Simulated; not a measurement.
**HfPbO3 (Pm-3m): a soft mode frozen in**

Aim: this structure of HfPbO3 (Pm-3m) is to be tested for unstable modes, and one is followed downhill.

Method: DFT PBEsol, scalar-relativistic, plane waves, PAW; PAW set soft_1.

**1. The starting structure**

The structure is cubic, space group Pm-3m (No. 221). Conventional cell: a = 4.119 Å, b = 4.119 Å, c = 4.119 Å, α = 90.00°, β = 90.00°, γ = 90.00°. Nearest to Hf lie 6 O at 2.06 Å. Nearest to Pb lie 12 O at 2.91 Å. O has 2 Hf at 2.06 Å nearest. Farther neighbours and most contacts between anions are not listed.

**2. Modes at Γ**

The cell comes from relaxations at this level that are not shown. The zone centre is the only wavevector solved here; it holds the modes that light can see, as far as symmetry allows. The response to a homogeneous field gives the Born charges and the dielectric tensor, and its change with displacement the Raman tensors.

input.yaml reads:

```yaml
crystal:
  lattice:
    - [4.1192472419, 0.0, 0.0]
    - [0.0, 4.1192472419, 0.0]
    - [0.0, 0.0, 4.1192472419]
  atoms:
    - { symbol: Hf, position: [0.5, 0.5, 0.5] }
    - { symbol: Pb, position: [0.0, 0.0, 0.0] }
    - { symbol: O, position: [0.0, 0.5, 0.5] }
    - { symbol: O, position: [0.5, 0.0, 0.5] }
    - { symbol: O, position: [0.5, 0.5, 0.0] }
kpoints:
  mp_grid: { grid: [12, 12, 12] }
hamiltonian:
  xc: pbesol
  pseudopotentials: { kind: paw, paw: { folder: soft_1 }, xc_functional: pbe }
scf:
  occupations: { method: fixed }
output:
  eigenvalues: true
phonons:
  method: dfpt
  dielectric: true
  rigid_motions: translations
  raman: true
```

Launch:

```sh
$ dft run input.yaml --threads 4 --pin off --max-ram 10240MiB --backend cpu --events-out ev --progress --plain --runs-dir out
```

Numbers of over 12 decimals in the logs are rounded to 6 here.

Output:

```text
Engine: dft, aarch64-unknown-linux-gnu
Pseudopotentials: kind: paw
Pseudopotential: Hf, paw, valence charge 26, recommended cutoff 420 eV (normal), soft_1/Hf.paw
Pseudopotential: Pb, paw, valence charge 14, recommended cutoff 420 eV (normal), soft_1/Pb.paw
Pseudopotential: O, paw, valence charge 6, recommended cutoff 420 eV (normal), soft_1/O.paw
Functional definition: PBEsol
  exchange = pbesol_x
  correlation = pbesol_c
Crystal: 5 atoms, lattice volume = 69.896 Å³
Basis set: ecut = 420 eV, 1357 PW (Γ), exchange–correlation on 60×60×60 points (8 copies of the dense FFT grid, shifted against one another)
Bands: 35, of which v1, the nominal top of the filled ones, is band 29 counted from 1 (28 counted from 0)
Symmetry: 48 space group operations
k-points: 518 of 1728 (irreducible under 2 space group operations, time reversal used)
Non-local potential: Hf, projectors of the file, l = 0: 3, l = 1: 2, l = 2: 2, l = 3: 3
Non-local potential: Pb, projectors of the file, l = 0: 2, l = 1: 2, l = 2: 2, l = 3: 1
Non-local potential: O, projectors of the file, l = 0: 2, l = 1: 2, l = 2: 1
PAW form: soft (Blöchl's): semilocal exchange-correlation on the pseudo side does not see the compensation charge
PAW frozen core: Hf, regenerated for the run's functional, and the local potential with it (the file was generated under x = pbe(κ = 0.804, μ = 0.219515), c = pbe(β = 0.066725))
PAW frozen core: Pb, regenerated for the run's functional, and the local potential with it (the file was generated under x = pbe(κ = 0.804, μ = 0.219515), c = pbe(β = 0.066725))
PAW frozen core: O, regenerated for the run's functional, and the local potential with it (the file was generated under x = pbe(κ = 0.804, μ = 0.219515), c = pbe(β = 0.066725))
PAW one-centre angular grid: Hf, 590 points (default); XC on 64 Gauss nodes
PAW one-centre angular grid: Pb, 590 points (default); XC on 64 Gauss nodes
PAW one-centre angular grid: O, 110 points (default); XC on 64 Gauss nodes
Initial density: superposition of atomic densities (chi_scale 0.1, normalization cell, long waves kept (reshape's long-wave potential 0.01 eV rms))
Initial wavefunctions: pseudopotential atomic-orbital guess
Functional: x = pbesol(κ = 0.804, μ = 0.123457), c = pbesol(β = 0.046)
SCF iter   1: F=—  HF=-29047.035969 eV  |F-HF|=—  |Δ(HF+E_count)|=         —  Δρ=9.24e-2  dr2=9.34e0  ethr=3.10e-3  ⟨swp⟩=4.3  Hψ=57342  notcnv=0  defer=1508
preconditioner: auto → Resta (q_TF=auto, 2.645 Å⁻¹)  ε∞=5.2  [insulator: Δε(μ)=1.546 eV  Ē_g=15.396 eV  n_scr=26 (ndim 8)  ℏωp=31.4 eV  f_vac=0.000  ε∞_Penn≈5.2]
SCF iter   2: F=—  HF=-29044.560342 eV  |F-HF|=—  |Δ(HF+E_count)|=    2.48e0  Δρ=4.23e-2  dr2=2.41e0  ethr=3.10e-3  ⟨swp⟩=3.0  Hψ=40526  notcnv=0  defer=1749
SCF iter   3: F=—  HF=-29043.760578 eV  |F-HF|=—  |Δ(HF+E_count)|=   8.00e-1  Δρ=3.10e-2  dr2=6.72e-1  ethr=3.10e-3  ⟨swp⟩=2.9  Hψ=40285  notcnv=0  defer=1781
SCF iter   4: F=—  HF=-29043.469997 eV  |F-HF|=—  |Δ(HF+E_count)|=   2.91e-1  Δρ=9.32e-3  dr2=4.95e-2  ethr=1.16e-3  ⟨swp⟩=2.4  Hψ=39220  notcnv=0  defer=1951
SCF iter   5: F=—  HF=-29043.475387 eV  |F-HF|=—  |Δ(HF+E_count)|=   5.39e-3  Δρ=5.47e-3  dr2=1.84e-2  ethr=8.53e-5  ⟨swp⟩=3.2  Hψ=34610  notcnv=0  defer=2032
SCF iter   6: F=—  HF=-29043.471007 eV  |F-HF|=—  |Δ(HF+E_count)|=   4.38e-3  Δρ=1.04e-3  dr2=1.04e-3  ethr=3.18e-5  ⟨swp⟩=2.2  Hψ=28865  notcnv=0  defer=2036
SCF iter   7: F=—  HF=-29043.470954 eV  |F-HF|=—  |Δ(HF+E_count)|=   5.29e-5  Δρ=4.71e-4  dr2=1.44e-4  ethr=1.79e-6  ⟨swp⟩=2.1  Hψ=33380  notcnv=0  defer=2049
SCF iter   8: F=—  HF=-29043.471042 eV  |F-HF|=—  |Δ(HF+E_count)|=   8.85e-5  Δρ=7.87e-5  dr2=4.22e-6  ethr=2.48e-7  ⟨swp⟩=2.0  Hψ=31872  notcnv=0  defer=1805
SCF iter   9: F=—  HF=-29043.471052 eV  |F-HF|=—  |Δ(HF+E_count)|=   9.17e-6  Δρ=1.90e-5  dr2=2.32e-7  ethr=7.28e-9  ⟨swp⟩=2.0  Hψ=32313  notcnv=0  defer=865
SCF iter  10: F=—  HF=-29043.471052 eV  |F-HF|=—  |Δ(HF+E_count)|=   3.67e-9  Δρ=2.55e-6  dr2=4.77e-9  ethr=4.01e-10  ⟨swp⟩=2.2  Hψ=29566  notcnv=0  defer=864
SCF iter  11: F=—  HF=-29043.471052 eV  |F-HF|=—  |Δ(HF+E_count)|=   1.80e-9  Δρ=1.04e-6  dr2=9.35e-10  ethr=8.23e-12  ⟨swp⟩=2.1  Hψ=28966  notcnv=0  defer=864
SCF iter  12: F=-29043.471052 eV  HF=-29043.471052 eV  |F-HF|=7.28e-12  |Δ(HF+E_count)|=  1.35e-10  Δρ=1.43e-7  dr2=1.44e-11  ethr=1.00e-12  ⟨swp⟩=12.1  Hψ=126291  notcnv=0
SCF 1 converged in 12 iterations: F = -29043.471052 eV  dr2 = 1.44e-11
  greatest PAW one-centre occupation: 0.999 electrons in one spin orbital (limit 2), on the Hf atom at site 0 (counted from 0), in its partial waves of l = 0
DFPT response loops at Γ: preconditioner auto → none (the input reference at scf.mixing.eps_inf says where Resta's filter doesn't serve); β = 0.50; Broyden in place of MSR1
── the response to a field inside a basis, on 12×12×12 k-points: an SCF that follows is theirs, and a resumed run solves both again ──
Bands: 30, of which v1, the nominal top of the filled ones, is band 29 counted from 1 (28 counted from 0)
k-points: 56
Initial density: handed on by an earlier stage of this run
Initial wavefunctions: pseudopotential atomic-orbital guess (no wavefunctions were taken with the density)
Eigensolver: Dense (56 Hₖ)
SCF iter   1: F=—  HF=-29043.450282 eV  |F-HF|=—  |Δ(HF+E_count)|=         —  Δρ=3.26e-4  dr2=1.25e-5  ethr=1.00e-1
preconditioner: auto → Resta (q_TF=auto, 2.645 Å⁻¹)  ε∞=6.2  [insulator: Δε(μ)=2.535 eV  Ē_g=14.636 eV  n_scr=26 (ndim 8)  ℏωp=33.2 eV  f_vac=0.004  ε∞_Penn≈6.2]
SCF iter   2: F=—  HF=-29043.450279 eV  |F-HF|=—  |Δ(HF+E_count)|=   3.44e-6  Δρ=1.67e-4  dr2=7.82e-6  ethr=2.15e-8
SCF iter   3: F=—  HF=-29043.450279 eV  |F-HF|=—  |Δ(HF+E_count)|=   1.58e-7  Δρ=8.62e-5  dr2=1.14e-6  ethr=1.35e-8
SCF iter   4: F=—  HF=-29043.450279 eV  |F-HF|=—  |Δ(HF+E_count)|=   1.40e-7  Δρ=5.10e-6  dr2=7.59e-9  ethr=1.96e-9
SCF iter   5: F=—  HF=-29043.450279 eV  |F-HF|=—  |Δ(HF+E_count)|=   1.49e-8  Δρ=2.91e-6  dr2=4.11e-9  ethr=1.31e-11
SCF iter   6: F=—  HF=-29043.450279 eV  |F-HF|=—  |Δ(HF+E_count)|=   4.40e-9  Δρ=8.19e-7  dr2=1.94e-10  ethr=7.09e-12
SCF iter   7: F=-29043.450279 eV  HF=-29043.450279 eV  |F-HF|=0.00e0  |Δ(HF+E_count)|=  1.46e-10  Δρ=1.38e-7  dr2=1.18e-11  ethr=1.00e-12
SCF 1 converged in 7 iterations: F = -29043.450279 eV  dr2 = 1.18e-11
DFPT response loops at Γ: mixed as the last ones told, above
DFPT response loops at Γ: mixed as the last ones told, above
SCF converged after 12 iterations
Free energy (F): -29043.471052 eV
Harris-Foulkes:  -29043.471052 eV  (|F-HF|=7.28e-12)
Internal energy: -29043.471052 eV  (E = F + TS)
E sigma→0 (E₀):  -29043.471052 eV
Fermi energy:    10.999067 eV
--- Per-component energies (eV) ---
  E_band       = -87.800536
  E_kinetic    = 1200.219404
  E_local      = -9383.699002  (includes V_loc(G=0)·N_el)
  E_nonlocal   = 537.156812
  E_hartree    = 4343.659631
  E_xc         = -681.925250
  E_vxc        = -665.892148  (∫ρ·V_xc dr)
  E_paw        = -18289.889735  (= ΣΔE_a)
  E_vpaw       = -462.907027  (= ΣTr[D̂ρ^β])
  E_aug_tail   = 0.002334  (compensation charges beyond the density's cutoff)
  E_ewald      = -6770.414334
  E_core_change = 1.419090  (= ΣΔE_core)
  E_smearing   = -0.000000  (= −TS)
  E_closure    = -0.000000  (closes the sum)
  Σ components = -29043.471052   (vs F -29043.471052, Δ=0.00e0)
--- Band table (eV; the first three rows and the last of 518) ---
  k-point 0: bands = [... 25 lower, 9.9845, 10.6338, 10.6338, 10.6338, 15.2000, 15.2000, 15.2000, 17.6031, ... 2 higher]
  k-point 1: bands = [... 25 lower, 9.9672, 10.4328, 10.6121, 10.6121, 15.2036, 15.3471, 15.3471, 17.1515, ... 2 higher]
  k-point 2: bands = [... 25 lower, 9.9202, 10.0529, 10.5781, 10.5781, 15.2134, 15.7159, 15.7159, 16.2495, ... 2 higher]
  k-point 517: bands = [... 25 lower, 7.0520, 10.9461, 10.9461, 10.9461, 16.8350, 16.8350, 16.8350, 19.1371, ... 2 higher]
--- Phonons (Γ-DFPT): 4 representative perturbations + reference, on 518 of 1728 k-points (Σ response iterations 16) ---
  k mesh reduced under 2 symmetry operations, with k and −k counted as one. Each operation leaves every solved perturbation unchanged. A smaller set is not considered because the run solves the response to a homogeneous field
  ASR residual: 7.000e-5 → 0.000e0 eV/Å²; symmetrization residual: 1.206e-5 eV/Å²
  ASR residual per site (eV/Å²): 2.75e-5 3.52e-5 7.00e-5 7.00e-5 7.00e-5
  Γ frequencies (cm⁻¹): -119.12 -119.12 -119.12 0.00 0.00 0.00 108.70 108.70 108.70 140.84 140.84 140.84 568.90 568.90 568.90
  ε∞ (high-frequency dielectric tensor):
        6.762493     0.000000     0.000000
        0.000000     6.762493     0.000000
        0.000000     0.000000     6.762493
  softest optical mode at Γ: -119.12 cm⁻¹; the repairs (sum rule, projections) moved no ω² at Γ by more than (2.07 cm⁻¹)²
  Born effective charges Z* (e; rows j = field, columns β = displacement):
    site 0:
         5.71244    0.00000   -0.00000
         0.00000    5.71244    0.00000
         0.00000    0.00000    5.71244
    site 1:
         3.92839    0.00000   -0.00000
        -0.00000    3.92839    0.00000
        -0.00000    0.00000    3.92839
    site 2:
        -4.65857   -0.00000   -0.00000
        -0.00000   -2.49113    0.00000
         0.00000    0.00000   -2.49113
    site 3:
        -2.49113    0.00000    0.00000
         0.00000   -4.65857    0.00000
         0.00000    0.00000   -2.49113
    site 4:
        -2.49113    0.00000   -0.00000
         0.00000   -2.49113   -0.00000
         0.00000   -0.00000   -4.65857
  Z* charge neutrality: 1.015e-3 e pre-enforcement
  solved inside a basis spanned on kpoints, on 12×12×12 k-points transformed towards the longest dipole: ε∞ is read to err by 1.9e-2, Z* by 2.8e-2 e (field_mesh: kpoints solves on kpoints); Z* is corrected for what the basis lacks
  Raman tensors (in the event stream and the table raman_tensors.tsv): an entry may err by 4.8e-3 Å², one of the second-order susceptibility by 7.1e-19 pm/V (basis, points and sum rule); their sum over the sites missed zero by 1.573e-20 Å² ahead of its enforcement
  optical modes at Γ without the LO–TO term, one row a degenerate level:
      ω (cm⁻¹)  modes    IR ((D/Å)²/amu)  static Raman (Å⁴/amu)  depolarisation
       -119.12      3            68.4890                 0.0000               —
        108.70      3             0.0000                 0.0000               —
        140.84      3            35.8419                 0.0000               —
        568.90      3            61.0551                 0.0000               —
  optical modes at Γ + LO–TO along q̂ = [1.0000, 0.0000, 0.0000]:
      ω (cm⁻¹)  modes    IR ((D/Å)²/amu)  static Raman (Å⁴/amu)  depolarisation
       -119.12      2            45.6594                 0.0000               —
         76.45      1             0.4158                 0.0000               —
        108.70      3             0.0000                 0.0000               —
        140.84      2            23.8946                 0.0000               —
        331.42      1            14.4284                 0.0000               —
        568.90      2            40.7034                 0.0000               —
        679.98      1            40.2845                 0.0000               —
  optical modes at Γ + LO–TO along q̂ = [0.0000, 1.0000, 0.0000]:
      ω (cm⁻¹)  modes    IR ((D/Å)²/amu)  static Raman (Å⁴/amu)  depolarisation
       -119.12      2            45.6594                 0.0000               —
         76.45      1             0.4158                 0.0000               —
        108.70      3             0.0000                 0.0000               —
        140.84      2            23.8946                 0.0000               —
        331.42      1            14.4284                 0.0000               —
        568.90      2            40.7034                 0.0000               —
        679.98      1            40.2845                 0.0000               —
  optical modes at Γ + LO–TO along q̂ = [0.0000, 0.0000, 1.0000]:
      ω (cm⁻¹)  modes    IR ((D/Å)²/amu)  static Raman (Å⁴/amu)  depolarisation
       -119.12      2            45.6594                 0.0000               —
         76.45      1             0.4158                 0.0000               —
        108.70      3             0.0000                 0.0000               —
        140.84      2            23.8946                 0.0000               —
        331.42      1            14.4284                 0.0000               —
        568.90      2            40.7034                 0.0000               —
        679.98      1            40.2845                 0.0000               —
```

Wall time 9.5 min (4 threads of Arm Neoverse V1, shared host); peak memory 4.8 GiB; 37 min of CPU time.

In the SCF lines HF is the Harris–Foulkes energy and dr2 the Hartree energy of the density residual, in eV; the loop may stop once dr2 is under the threshold and the program's other checks hold. Hψ counts applications of the Hamiltonian.

Numbers from this step:

```yaml
gap_on_the_k_mesh: 2.380 eV
volume_per_atom: 13.98 Å³
sum_rule_residual_before_enforcement: 7.00e-5 eV/Å²
miss_of_the_charge_sum_rule: 0.001015 e
estimated_error_of_the_dielectric_tensor: 0.01888
estimated_error_of_the_born_charges: 0.02753 e
point_group: m-3m
highest_optical_mode_at_the_zone_centre_no_lo_to_term: 568.9 cm⁻¹
lowest_optical_zone_centre_mode: -119.1 cm⁻¹
mean_high_frequency_dielectric_constant: 6.763
largest_born_charge_third_of_the_trace: 5.712 e
top_of_the_zone_centre_spectrum_with_the_field: 680.0 cm⁻¹
```

Without the LO-TO term. Patterns of degenerate modes are one choice out of their space. The modes at Γ (shares of kinetic energy by element, %) (negative means imaginary):

```
mode  frequency (cm⁻¹)  symmetry  Hf %  Pb %  O %
   1            -119.1       T1u     5    33   62
   2            -119.1       T1u     5    33   62
   3            -119.1       T1u     5    33   62
   4               0.0  acoustic    41    48   11
   5               0.0  acoustic    41    48   11
   6               0.0  acoustic    41    48   11
   7             108.7       T2u     0     0  100
   8             108.7       T2u     0     0  100
   9             108.7       T2u     0     0  100
  10             140.8       T1u    51    19   30
  11             140.8       T1u    51    19   29
  12             140.8       T1u    51    19   29
  13             568.9       T1u     2     0   98
  14             568.9       T1u     2     0   98
  15             568.9       T1u     2     0   98
```

Displacements in mode 3 (-119.1 cm⁻¹), the largest set to 1:
```
Hf1  0.02 -0.06 -0.13
Pb2 -0.05  0.13  0.30
O3   0.07 -0.44 -1.00
O4   0.15 -0.20 -1.00
O5   0.15 -0.44 -0.45
```

Displacements in mode 15 (568.9 cm⁻¹), the largest set to 1:
```
Hf1  0.00 -0.01 -0.05
Pb2  0.00  0.00 -0.01
O3   0.00 -0.02 -0.20
O4   0.00  0.11 -0.20
O5   0.00 -0.02  1.00
```

Before it was imposed, the acoustic sum rule was missed by 7.0e-5 eV/Å² and the charge sum rule by 0.0010 e. Small misses are needed for a sound result but don't prove that mesh and cutoff are converged. The lowest optical mode is imaginary, 119.1i cm⁻¹, so the energy falls along it.

**3. The mode frozen in, largest atomic shift 0 Å**

The mode followed lies at Γ with frequency 119.1i cm⁻¹ and is 3-fold degenerate, the softest among the wavevectors solved. At small amplitude the distorted cell has space group no. 99 by a symmetry search on the positions. The undistorted cell that holds it gives the zero of energy on the same k mesh.

input.yaml: that of step 2 with these lines changed.

```diff
@@ -17,9 +17,6 @@
 scf:
-  occupations: { method: fixed }
+  occupations: { method: gaussian, width: 0.02 }
 output:
+  forces: true
+  stress: true
   eigenvalues: true
-phonons:
-  method: dfpt
-  dielectric: true
-  rigid_motions: translations
-  raman: true
```

Output:

```text
[...]
Crystal: 5 atoms, lattice volume = 69.896 Å³
Basis set: ecut = 420 eV, 1357 PW (Γ), exchange–correlation on 60×60×60 points (8 copies of the dense FFT grid, shifted against one another)
Bands: 35, of which v1, the nominal top of the filled ones, is band 29 counted from 1 (28 counted from 0)
Symmetry: 48 space group operations
[...]
k-points: 84 of 1728
[...]
--- Band table (eV; the first three rows and the last of 84) ---
  k-point 0: bands = [... 25 lower, 9.9845, 10.6338, 10.6338, 10.6338, 15.2000, 15.2000, 15.2000, 17.6031]
  k-point 1: bands = [... 25 lower, 9.9672, 10.4328, 10.6121, 10.6121, 15.2036, 15.3470, 15.3470, 17.1515]
  k-point 2: bands = [... 25 lower, 9.9202, 10.0529, 10.5781, 10.5781, 15.2133, 15.7159, 15.7159, 16.2495]
  k-point 83: bands = [... 25 lower, 7.0520, 10.9461, 10.9461, 10.9461, 16.8350, 16.8350, 16.8350, 19.1371]
[key lines of the parts left out:]
SCF converged after 10 iterations
Free energy (F): -29043.471052 eV
Fermi energy:    12.189266 eV
P = ⅓ Tr σ = -0.0029 GPa (-0.029 kbar)
```

Elapsed: 4.2 s, on 4 threads; peak memory 0.48 GiB.

Numbers from this step:

```yaml
pressure: -0.002879 GPa
energy_from_the_undistorted_cell: 0 meV/atom
```

At this level the gap is 2.38 eV on the k-mesh of the self-consistent run, which can miss the band edges.

**4. The mode frozen in, largest atomic shift 0.32 Å**

The atoms are moved along the unstable eigenvector, the largest shift by 0.32 Å, with the cell fixed.

input.yaml, the sections that differ from step 3:

```yaml
crystal:
  lattice:
    - [4.1192472419, 0.0, 0.0]
    - [0.0, 4.1192472419, 0.0]
    - [0.0, 0.0, 4.1192472419]
  atoms:
    - { symbol: Hf, position: [0.5, 0.5101169976, 0.5] }
    - { symbol: Pb, position: [0.0, -0.0234060633, 0.0] }
    - { symbol: O, position: [0.0, 0.5776840964, 0.5] }
    - { symbol: O, position: [0.5, 0.0348933159, 0.5] }
    - { symbol: O, position: [0.5, 0.5776840964, 0.0] }
# kpoints, hamiltonian, scf, output: as in step 3
```

Output:

```text
[...]
Crystal: 5 atoms, lattice volume = 69.896 Å³
Basis set: ecut = 420 eV, 1357 PW (Γ), exchange–correlation on 60×60×60 points (8 copies of the dense FFT grid, shifted against one another)
Bands: 35, of which v1, the nominal top of the filled ones, is band 29 counted from 1 (28 counted from 0)
Symmetry: 8 space group operations
[...]
k-points: 196 of 1728 (time reversal used)
[...]
k-point 0: bands = [... 25 lower, 9.8981, 10.1826, 10.1826, 10.6252, 15.1117, 15.8077, 15.8077, 17.0269, ... 1 higher]
  k-point 1: bands = [... 25 lower, 9.8754, 10.1171, 10.1558, 10.6508, 15.2458, 15.7866, 15.8175, 17.0192, ... 1 higher]
  k-point 2: bands = [... 25 lower, 9.8069, 9.9969, 10.1286, 10.6449, 15.5811, 15.8387, 15.8537, 16.4891, ... 1 higher]
  k-point 195: bands = [... 25 lower, 7.2607, 10.7052, 10.9312, 10.9312, 16.9982, 17.1839, 17.1839, 18.6804, ... 1 higher]
[key lines of the parts left out:]
SCF converged after 10 iterations
Free energy (F): -29043.550990 eV
Fermi energy:    12.187228 eV
P = ⅓ Tr σ = 0.2993 GPa (2.993 kbar)
```

It took 16 s on 4 threads; peak memory 0.62 GiB.

This step gave:

```yaml
pressure: 0.2993 GPa
gap_on_the_k_mesh: 2.244 eV
energy_from_the_undistorted_cell: -15.99 meV/atom
```

The energy, extrapolated to zero smearing, is -15.99 meV/atom against the undistorted cell.

The run ends at a pressure of 0.30 GPa, with forces up to 0.75 eV/Å.

(Part 1 of 3 ends here.)

[Logs are printed without paths, hosts, clocks, repeated set-up lines and the standing remarks that a program may print on its own settings, such as how far it seeks lower states.]

[Hosts, paths, dates, database ids (printed as entryN), source tags and the programs' standing remarks are cut or masked in the printed files.]
